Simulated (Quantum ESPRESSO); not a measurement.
## The (110) face of bcc Rb (4-atom slab): surface electronic structure

Wanted: the bands by layer, the work function or ionisation potential, and valence spectra of the (110) face of bcc Rb (4-atom slab).

Method: DFT, PBEsol, plane waves, ultrasoft GBRV pseudopotentials, scalar-relativistic, in the first sound run; inputs show where later runs differ, in Quantum ESPRESSO 7.5.

Report form: the programs' logs are mostly left out.

The database entry behind the starting cell lists a temperature near 78 K, so it need not match the best structure at ambient conditions.

## 1. The structure

Symmetry: Im-3m, No. 229, cubic system. The conventional cell has a = 5.605 Å, b = 5.605 Å, c = 5.605 Å, α = 90.00°, β = 90.00°, γ = 90.00°. Nearest to Rb lie 8 Rb at 4.85 Å.

## 2. The crystal that the slab is cut from: self-consistent run

The crystal itself, as given and without relaxation, is the reference for what the surface changes.

Contents of scf.in:

```
&control
  calculation = 'scf'
  prefix = 'pes'
  outdir = './tmp'
  pseudo_dir = './pp'
  tprnfor = .true.
  tstress = .true.
/
&system
  ibrav = 0
  nat = 1
  ntyp = 1
  ecutwfc = 40.0
  ecutrho = 200.0
  occupations = 'smearing'
  nbnd = 17
  smearing = 'fd'
  degauss = 0.00367
/
&electrons
  conv_thr = 1e-09
  mixing_beta = 0.5
  electron_maxstep = 120
/
ATOMIC_SPECIES
Rb 85.4678 rb_pbesol_v1.uspp.F.UPF
CELL_PARAMETERS angstrom
 -2.802500000 2.802500000 2.802500000
 2.802500000 -2.802500000 2.802500000
 2.802500000 2.802500000 -2.802500000
ATOMIC_POSITIONS crystal
Rb 0.000000000 0.000000000 0.000000000
K_POINTS automatic
10 10 10 0 0 0
```

Launch:

```bash
OMP_NUM_THREADS=1 mpirun -n 8 pw.x -nk 8 -in scf.in > scf.out
```

Wall time 8 s (8 MPI ranks of Arm Neoverse N1, shared host).

This step gave:

- free energy: -722.7454 eV
- Fermi energy: 2.066 eV
- pressure: -0.05 GPa

The run ends at a pressure of -0.05 GPa.

## 3. The crystal that the slab is cut from: levels for the DOS

The levels for the density of states are solved on the fixed potential, without another SCF cycle.

nscf.in, as its differences from scf.in of step 2:

```diff
@@ -1,3 +1,3 @@
 &control
-  calculation = 'scf'
+  calculation = 'nscf'
   prefix = 'pes'
@@ -5,4 +5,3 @@
   pseudo_dir = './pp'
-  tprnfor = .true.
-  tstress = .true.
+  verbosity = 'high'
 /
@@ -23,2 +22,3 @@
   electron_maxstep = 120
+  diago_full_acc = .true.
 /
@@ -33,2 +33,2 @@
 K_POINTS automatic
-10 10 10 0 0 0
+12 12 12 0 0 0
```

Launch:

```bash
OMP_NUM_THREADS=1 mpirun -n 8 pw.x -nk 8 -in nscf.in > nscf.out
```

Run time: 9.9 s. Hardware: 8 MPI ranks.

This step gave:

| Item | Value |
| --- | --- |
| Fermi energy | 2.057 eV |

## 4. Projected DOS and spectra

projwfc.x splits the states by atom and shell, which the spectra need, since each shell has its own cross section.

Contents of projwfc.in:

```
&projwfc
  prefix = 'pes'
  outdir = './tmp'
  filpdos = 'pes'
  ngauss = 0
  degauss = 0.00735
  DeltaE = 0.05
  Emin = -27.94
  Emax = 14.06
/
```

Launch:

```bash
OMP_NUM_THREADS=1 mpirun -n 8 projwfc.x -nk 8 -in projwfc.in > projwfc.out
```

It took 1.2 s on 8 MPI ranks; 8.9 s of CPU time.

Numbers from this step:

```yaml
zero_of_energy: Fermi level
share_of_occupied_states_in_no_projected_shell: 0.0027 of the occupied states in the window
dos_at_the_fermi_level: 1.041 states/eV/cell
```

Recipe: projected DOS times atomic cross section and asymmetry factor (linear light, 10° from the polarisation), occupied states only, Fermi edge at 300 K, a Lorentzian width of 0.05 eV growing by 0.05 eV per eV of binding energy, and a resolution of 0.1 eV. Curves are cut 10 eV under the photon energy, above any shell that the free atom's threshold puts out of reach, or at the lower edge of the window: 11.2 eV at 21.2 eV, 29.1 eV at 150 eV, 29.1 eV at 1486.7 eV and 29.1 eV at 5414.7 eV. Matrix elements of the solid and inelastic losses aren't modelled, nor non-dipole terms, which matter above 3 keV.

Share of each shell in the spectrum's area (%), by photon energy:

| shell | 21.2 eV | 150 eV | 1486.7 eV | 5414.7 eV |
| --- | --- | --- | --- | --- |
| Rb 4s | 0.0 | 34.0 | 22.0 | 38.5 |
| Rb 5s | 33.3 | 1.4 | 0.7 | 1.3 |
| Rb 4p | 0.0 | 64.4 | 77.2 | 60.2 |
| Rb 5p* | 3.9 | 0.0 | 0.0 | 0.0 |
| Rb 4d | 62.8 | 0.2 | 0.1 | 0.0 |

Cross sections used, in Mb an electron:

```
 shell  21.2 eV  150 eV  1486.7 eV  5414.7 eV
 Rb 4s        -   0.059     0.0017     1.3e-4
 Rb 5s    0.019  0.0038     9.0e-5     7.0e-6
 Rb 4p        -   0.038     0.0014     5.6e-5
Rb 5p*    0.049  0.0012     3.9e-5     1.6e-6
 Rb 4d     0.22  0.0029     2.2e-5     2.3e-7
```

At the Fermi level the DOS is 1.04 states/eV a cell, and on the broadened curves Rb 5s holds 48 % of the total there.

## 5. Relaxation

System of this step: Rb. The cell holds 4 atoms: 4 Rb. Its edges and angles: a = 4.854 Å, b = 7.927 Å, c = 27.890 Å, α = 90.0°, β = 90.0°, γ = 144.7°. It derives from Rb. How the cell was made: stoichiometric; both faces alike. Regions: L1, 1 atom (1 Rb); L2, 1 atom (1 Rb); L3, 1 atom (1 Rb); rest, 1 atom (1 Rb). Vacuum lies along c.

Levels and vacuum steps follow bond lengths, so the atoms are relaxed first. 2 atoms are held to stand for the bulk.

Contents of relax.in:

```
&control
  calculation = 'relax'
  prefix = 'pes'
  outdir = './tmp'
  pseudo_dir = './pp'
  tprnfor = .true.
  nstep = 45
  forc_conv_thr = 0.00117
/
&system
  ibrav = 0
  nat = 4
  ntyp = 1
  ecutwfc = 40.0
  ecutrho = 200.0
  occupations = 'smearing'
  nbnd = 26
  smearing = 'fd'
  degauss = 0.00367
/
&electrons
  conv_thr = 4e-09
  mixing_beta = 0.3
  electron_maxstep = 120
  mixing_mode = 'local-TF'
/
&ions
/
ATOMIC_SPECIES
Rb 85.4678 rb_pbesol_v1.uspp.F.UPF
CELL_PARAMETERS angstrom
 4.854072388 0.000000000 0.000000000
 -6.472096518 4.576463336 0.000000000
 0.000000000 0.000000000 27.890000526
ATOMIC_POSITIONS crystal
Rb 0.000000000 0.000000000 0.713158844
Rb 0.000000000 0.500000000 0.571052948 0 0 0
Rb 0.000000000 0.000000000 0.428947052 0 0 0
Rb 0.000000000 0.500000000 0.286841156
K_POINTS automatic
10 10 1 0 0 0
```

Launch:

```bash
OMP_NUM_THREADS=1 mpirun -n 8 pw.x -nk 8 -in relax.in > relax.out
```

Run time: 5.3 min. Hardware: 8 MPI ranks.

No atom moved by 0.005 Å in the relaxation.

This step gave:

```yaml
free_energy: -2890.7297 eV
fermi_energy: 0.2532 eV
```

## 6. Self-consistent run

The self-consistent run comes first.

Contents of scf.in:

```
&control
  calculation = 'scf'
  prefix = 'pes'
  outdir = './tmp'
  pseudo_dir = './pp'
  tprnfor = .true.
/
&system
  ibrav = 0
  nat = 4
  ntyp = 1
  ecutwfc = 40.0
  ecutrho = 200.0
  occupations = 'smearing'
  nbnd = 36
  smearing = 'fd'
  degauss = 0.00367
/
&electrons
  conv_thr = 4e-09
  mixing_beta = 0.3
  electron_maxstep = 120
  mixing_mode = 'local-TF'
/
ATOMIC_SPECIES
Rb 85.4678 rb_pbesol_v1.uspp.F.UPF
CELL_PARAMETERS angstrom
 4.854072150 0.000000000 0.000000000
 -6.472094580 4.576462910 0.000000000
 0.000000000 0.000000000 27.889998680
ATOMIC_POSITIONS crystal
Rb 0.000000000 0.000000000 0.713158850
Rb -0.000000200 0.500000000 0.571052950
Rb 0.000000000 0.000000000 0.428947070
Rb -0.000000200 0.500000000 0.286841160
K_POINTS automatic
14 14 1 0 0 0
```

Launch:

```bash
OMP_NUM_THREADS=1 mpirun -n 8 pw.x -nk 8 -in scf.in > scf.out
```

Wall time 15 min (8 MPI ranks); 2 h of CPU time.

This step gave:

| Item | Value |
| --- | --- |
| free energy | -2890.7310 eV |
| Fermi energy | 0.2456 eV |

## 7. Planar potential and vacuum level

pp.x writes the bare plus Hartree potential and average.x takes its planar mean, whose flat part in the vacuum is the vacuum level.

Contents of pp.in:

```
&inputpp
  prefix = 'pes'
  outdir = './tmp'
  filplot = 'v.dat'
  plot_num = 11
/
```

Contents of average.in:

```
1
v.dat
1.0
400
3
3.779
```

Launch:

```bash
OMP_NUM_THREADS=1 pp.x -in pp.in > pp.out
OMP_NUM_THREADS=1 average.x < average.in > average.out
```

Wall time 4 s (1 MPI rank).

Numbers from this step:

| Item | Value |
| --- | --- |
| work function, upper face | 2.282 eV |
| work function, lower face | 2.282 eV |

From the Fermi level. Table of planar mean, electrostatic potential by z:

z (Å), planar mean, electrostatic potential (eV) and a bar from the least value:
```
        0       2.28 ##############################
        1       2.28 ##############################
        2       2.28 ##############################
        3       2.28 ##############################
        4       2.26 ##############################
        5       2.16 ##############################
        6       1.74 ############################
        7      -0.03 ########################
        8      -8.58 
        9       0.32 #########################
       10       1.88 #############################
       11       0.14 ########################
       12      -8.46 
       13       0.45 #########################
       14       1.87 #############################
       15      -0.02 ########################
       16      -8.35 #
       17       0.58 #########################
       18       1.88 #############################
       19      -0.22 #######################
       20      -8.33 #
       21       0.36 #########################
       22       1.81 #############################
       23       2.18 ##############################
       24       2.26 ##############################
       25       2.28 ##############################
       26       2.28 ##############################
       27       2.28 ##############################
```

## 8. Projected DOS and spectra

Contents of projwfc.in:

```
&projwfc
  prefix = 'pes'
  outdir = './tmp'
  filpdos = 'pes'
  ngauss = 0
  degauss = 0.01102
  DeltaE = 0.05
  Emin = -29.75
  Emax = 12.25
/
```

Launch:

```bash
OMP_NUM_THREADS=1 mpirun -n 8 projwfc.x -in projwfc.in > projwfc.out
```

Elapsed: 5 s, on 8 MPI ranks; 40 s of CPU time.

This step gave:

```yaml
share_of_occupied_states_in_no_projected_shell: 0.0032 of the occupied states in the window
dos_at_the_fermi_level: 3.804 states/eV/cell
```

The DOS has structure finer than the step of the table below, so its rows give means over 1 eV, whole bins alone (the curve runs from -29.5 to 3.35 eV). Peaks (eV: height): total -29.0: 18.9, -13.1: 56.5, 2.7: 11.5; Rb 4p -13.1: 55.7; Rb 5s -0.2: 2.27; Rb 4d 1.3: 7.41, 1.8: 7.6, 2.6: 8.84; Rb 5p* 0.9: 1.61.

* holds the states left over by the projection beside any projected weight of its own. The DOS by E, zero at the Fermi level; means over each step; values in states/eV/cell:

```
E (eV)    total    Rb 4p   Rb 5s    Rb 4d   Rb 5p*   Rb 4s
   -28   0.0203        0  8.6e-5   3.9e-4        0  0.0198
   -27        0        0       0        0        0       0
   -26        0        0       0        0        0       0
   -25        0        0       0        0        0       0
   -24        0        0       0        0        0       0
   -23        0        0       0        0        0       0
   -22        0        0       0        0        0       0
   -21        0        0       0        0        0       0
   -20        0        0       0        0        0       0
   -19        0        0       0        0        0       0
   -18        0        0       0        0        0       0
   -17        0        0       0        0        0       0
   -16        0        0       0        0        0       0
   -15        0        0       0        0        0       0
   -14   0.0121   0.0119  2.6e-5   1.2e-4        0       0
   -13     24.0     23.7  0.0463    0.260        0       0
   -12  0.00641  0.00634  7.8e-6   5.8e-5        0       0
   -11        0        0       0        0        0       0
   -10        0        0       0        0        0       0
    -9        0        0       0        0        0       0
    -8        0        0       0        0        0       0
    -7        0        0       0        0        0       0
    -6        0        0       0        0        0       0
    -5        0        0       0        0        0       0
    -4        0        0       0        0        0       0
    -3        0        0       0        0        0       0
    -2    0.354        0   0.346  0.00462  0.00295       0
    -1     2.01        0    1.75    0.213   0.0529       0
     0     3.65        0    1.93     1.46    0.263       0
     1     6.80        0   0.586     5.11     1.10       0
     2     8.32        0   0.344     6.96     1.02       0
```

Sums over each group's atoms; a table of it gives point samples, which can step over narrow peaks. DOS of the group against E, zero at the Fermi level; 7 of 16 lines; values in states/eV:

```
E (eV)  layer 2: Rb 4p  layer 3: Rb 4p  layer 1: Rb 5s  other layers: Rb 5s  layer 2: Rb 4d  layer 3: Rb 4d  layer 2: Rb 5s
    -4               0               0               0                    0               0               0               0
    -2               0               0          0.0191               0.0191          6.3e-5          6.3e-5          0.0486
     0               0               0           0.542                0.542           0.445           0.445           0.506
     2               0               0          0.0963               0.0963            1.42            1.42          0.0579
```

This run's widths, added to any smearing of the DOS itself: Gaussian 0.2 eV, Lorentzian 0.2 eV plus 0.05 an eV of depth. Intensity against binding energy, zero at the Fermi level; values in % of the maximum within 13 eV:

```csv
binding energy (eV),21.2 eV,100 eV,1486.7 eV,5950 eV,9251.7 eV
-1,2.09,0.305,0.148,0.206,0.256
0,68.3,3.11,0.702,1.40,2.03
1,43.2,4.40,0.936,2.01,2.94
2,5.65,0.923,0.336,0.573,0.775
3,0.867,0.389,0.247,0.307,0.358
4,0.393,0.399,0.289,0.339,0.381
5,0.227,0.461,0.355,0.405,0.447
6,0.149,0.562,0.454,0.506,0.550
7,0.105,0.720,0.607,0.662,0.709
8,0.0781,0.977,0.858,0.918,0.969
9,0.0604,1.44,1.32,1.38,1.44
10,0.0481,2.40,2.29,2.36,2.43
11,0.0393,5.00,5.00,5.09,5.16
12,-,17.0,18.1,18.3,18.4
13,-,100,99.5,99.4,99.4
14,-,21.6,19.4,19.3,19.4
15,-,5.83,5.23,5.33,5.43
16,-,2.83,2.41,2.55,2.68
17,-,1.83,1.42,1.60,1.75
18,-,1.44,0.979,1.19,1.38
19,-,1.29,0.758,1.02,1.24
20,-,1.30,0.648,0.970,1.25
21,-,1.42,0.609,1.02,1.37
22,-,1.68,0.628,1.16,1.62
23,-,2.14,0.714,1.44,2.06
24,-,2.93,0.899,1.94,2.84
25,-,4.40,1.27,2.90,4.29
26,-,7.50,2.10,4.94,7.37
27,-,15.5,4.30,10.3,15.5
28,-,43.8,12.2,29.6,44.5
29,-,99.0,25.5,61.9,93.0
```

Maxima picked by a test of local sharpness, so broad peaks and shoulders can be missing; peaks within 0.45 eV of a curve's cut are left out. Valence peaks, by row:

| photon energy (eV) | binding energy (eV) | height (% of the maximum within 13 eV) | main shell | its share (%) |
| --- | --- | --- | --- | --- |
| 21.2 | 0.1756 | 100 | Rb 4d | 69.23 |
| 100 | 28.98 | 99.46 | Rb 4s | 99.88 |
| 100 | 13.08 | 103.1 | Rb 4p | 99.61 |
| 100 | 0.5256 | 5.264 | Rb 5s | 92.81 |
| 1487 | 28.93 | 25.8 | Rb 4s | 99.65 |
| 1487 | 13.03 | 100.5 | Rb 4p | 99.9 |
| 5950 | 28.93 | 62.63 | Rb 4s | 99.85 |
| 5950 | 13.03 | 100.3 | Rb 4p | 99.79 |
| 9252 | 28.93 | 94.07 | Rb 4s | 99.89 |
| 9252 | 13.03 | 100.3 | Rb 4p | 99.68 |

Sums over each group's atoms; left-over states aren't shared out by site. Site centres, by row:

```csv
group,element,shell,occupied states,centre of occupied part (eV),centre up to the window's top (eV)
layer 1,Rb,4s,1.964,-29.02,-29.02
layer 1,Rb,5s,0.8358,-1.1,-0.04732
layer 1,Rb,4p,5.936,-13.11,-13.11
layer 1,Rb,4d,0.2118,-7.715,1.662
layer 2,Rb,4s,1.953,-28.82,-28.82
layer 2,Rb,5s,0.7792,-1.351,-0.3064
layer 2,Rb,4p,5.917,-12.91,-12.91
layer 2,Rb,4d,0.3283,-6.587,1.396
layer 3,Rb,4s,1.953,-28.82,-28.82
layer 3,Rb,5s,0.7792,-1.351,-0.3064
layer 3,Rb,4p,5.917,-12.91,-12.91
layer 3,Rb,4d,0.3283,-6.587,1.396
other layers,Rb,4s,1.964,-29.02,-29.02
other layers,Rb,5s,0.8358,-1.1,-0.04732
other layers,Rb,4p,5.936,-13.11,-13.11
other layers,Rb,4d,0.2118,-7.715,1.662
```

Window up to 3.3 eV. Shell moments, by row:

| element | shell | occupied states an atom | centre of occupied part (eV) | rms width of occupied part (eV) | centre up to the window's top (eV) | rms width up to the window's top (eV) |
| --- | --- | --- | --- | --- | --- | --- |
| Rb | 4s | 1.959 | -28.92 | 0.1467 | -28.92 | 0.1467 |
| Rb | 5s | 0.8075 | -1.221 | 3.039 | -0.1662 | 2.727 |
| Rb | 4p | 5.927 | -13.01 | 0.1574 | -13.01 | 0.1574 |
| Rb | 5p* | 0.03888 | -0.4482 | 0.3886 | 2.129 | 1.041 |
| Rb | 4d | 0.27 | -7.029 | 9.843 | 1.536 | 3.113 |

Table of broadened DOS, unweighted empty DOS by E, zero at the Fermi level; read off at these points:

| E (eV) | broadened DOS, unweighted empty DOS (states/eV/cell) |
| --- | --- |
| -0.95 | 1.6e-5 |
| -0.85 | 1.3e-4 |
| -0.75 | 8.3e-4 |
| -0.65 | 0.00439 |
| -0.55 | 0.0189 |
| -0.45 | 0.0664 |
| -0.35 | 0.193 |
| -0.25 | 0.463 |
| -0.15 | 0.933 |
| -0.05 | 1.59 |
| 0.05 | 2.35 |
| 0.15 | 3.06 |
| 0.25 | 3.60 |
| 0.35 | 3.95 |
| 0.45 | 4.19 |
| 0.55 | 4.45 |
| 0.65 | 4.82 |
| 0.75 | 5.37 |
| 0.85 | 6.05 |
| 0.95 | 6.77 |
| 1.05 | 7.42 |
| 1.15 | 7.90 |
| 1.25 | 8.16 |
| 1.35 | 8.23 |
| 1.45 | 8.19 |
| 1.55 | 8.15 |
| 1.65 | 8.16 |
| 1.75 | 8.20 |
| 1.85 | 8.21 |
| 1.95 | 8.18 |
| 2.05 | 8.16 |
| 2.15 | 8.29 |
| 2.25 | 8.64 |
| 2.35 | 9.19 |
| 2.45 | 9.80 |
| 2.55 | 10.3 |
| 2.65 | 10.5 |
| 2.75 | 10.5 |

Recipe: projected DOS times atomic cross section and asymmetry factor (linear light, 0° from the polarisation), occupied states only, Fermi edge at 77 K, a Lorentzian width of 0.2 eV growing by 0.05 eV per eV of binding energy, and a resolution of 0.2 eV. Each atom is damped by exp[−depth/(λ cos θ)], θ = 60° from the normal, λ from the universal curve. Curves are cut 10 eV under the photon energy, above any shell that the free atom's threshold puts out of reach, or at the lower edge of the window: 11.2 eV at 21.2 eV, 29.5 eV at 100 eV, 29.5 eV at 1486.7 eV, 29.5 eV at 5950 eV and 29.5 eV at 9251.7 eV. A star in tables and legends marks shells that hold the states left over by the projection (0.3 % of the filled ones), a stand-in for orbitals that the files don't project on. Matrix elements of the solid and inelastic losses aren't modelled, nor non-dipole terms, which matter above 3 keV.

Share of each shell in the spectrum's area (%), by photon energy:

```csv
shell,21.2 eV,100 eV,1486.7 eV,5950 eV,9251.7 eV
Rb 4s,0.0,52.3,23.5,42.6,52.4
Rb 5s,40.0,2.4,0.8,1.4,1.7
Rb 4p,0.0,45.1,75.7,56.0,45.9
Rb 5p*,4.8,0.0,0.0,0.0,0.0
Rb 4d,55.2,0.1,0.0,0.0,0.0
```

Cross sections used, in Mb an electron:

| shell | 21.2 eV | 100 eV | 1486.7 eV | 5950 eV | 9251.7 eV |
| --- | --- | --- | --- | --- | --- |
| Rb 4s | - | 0.089 | 0.0017 | 1.1e-4 | 4.1e-5 |
| Rb 5s | 0.019 | 0.0065 | 9.0e-5 | 5.7e-6 | 2.1e-6 |
| Rb 4p | - | 0.047 | 0.0014 | 4.3e-5 | 1.2e-5 |
| Rb 5p* | 0.049 | 0.0016 | 3.9e-5 | 1.2e-6 | 3.3e-7 |
| Rb 4d | 0.22 | 0.0026 | 2.2e-5 | 1.6e-7 | 2.8e-8 |

At the Fermi level the DOS is 3.80 states/eV a cell, and on the broadened curves Rb 5s holds 55 % of the total there.

(Continued in part 2 of 2.)

[Logs are printed without paths, hosts, clocks, repeated set-up lines and the standing remarks that a program may print on its own settings, such as how far it seeks lower states.]

[Hosts, paths, dates, database ids (printed as entryN), source tags and the programs' standing remarks are cut or masked in the printed files.]

[Maps of the electrostatic potential energy from the unnamed code leave out the sawtooth potential of an applied field or a dipole correction, so their vacuum need not be flat; work functions include it.]
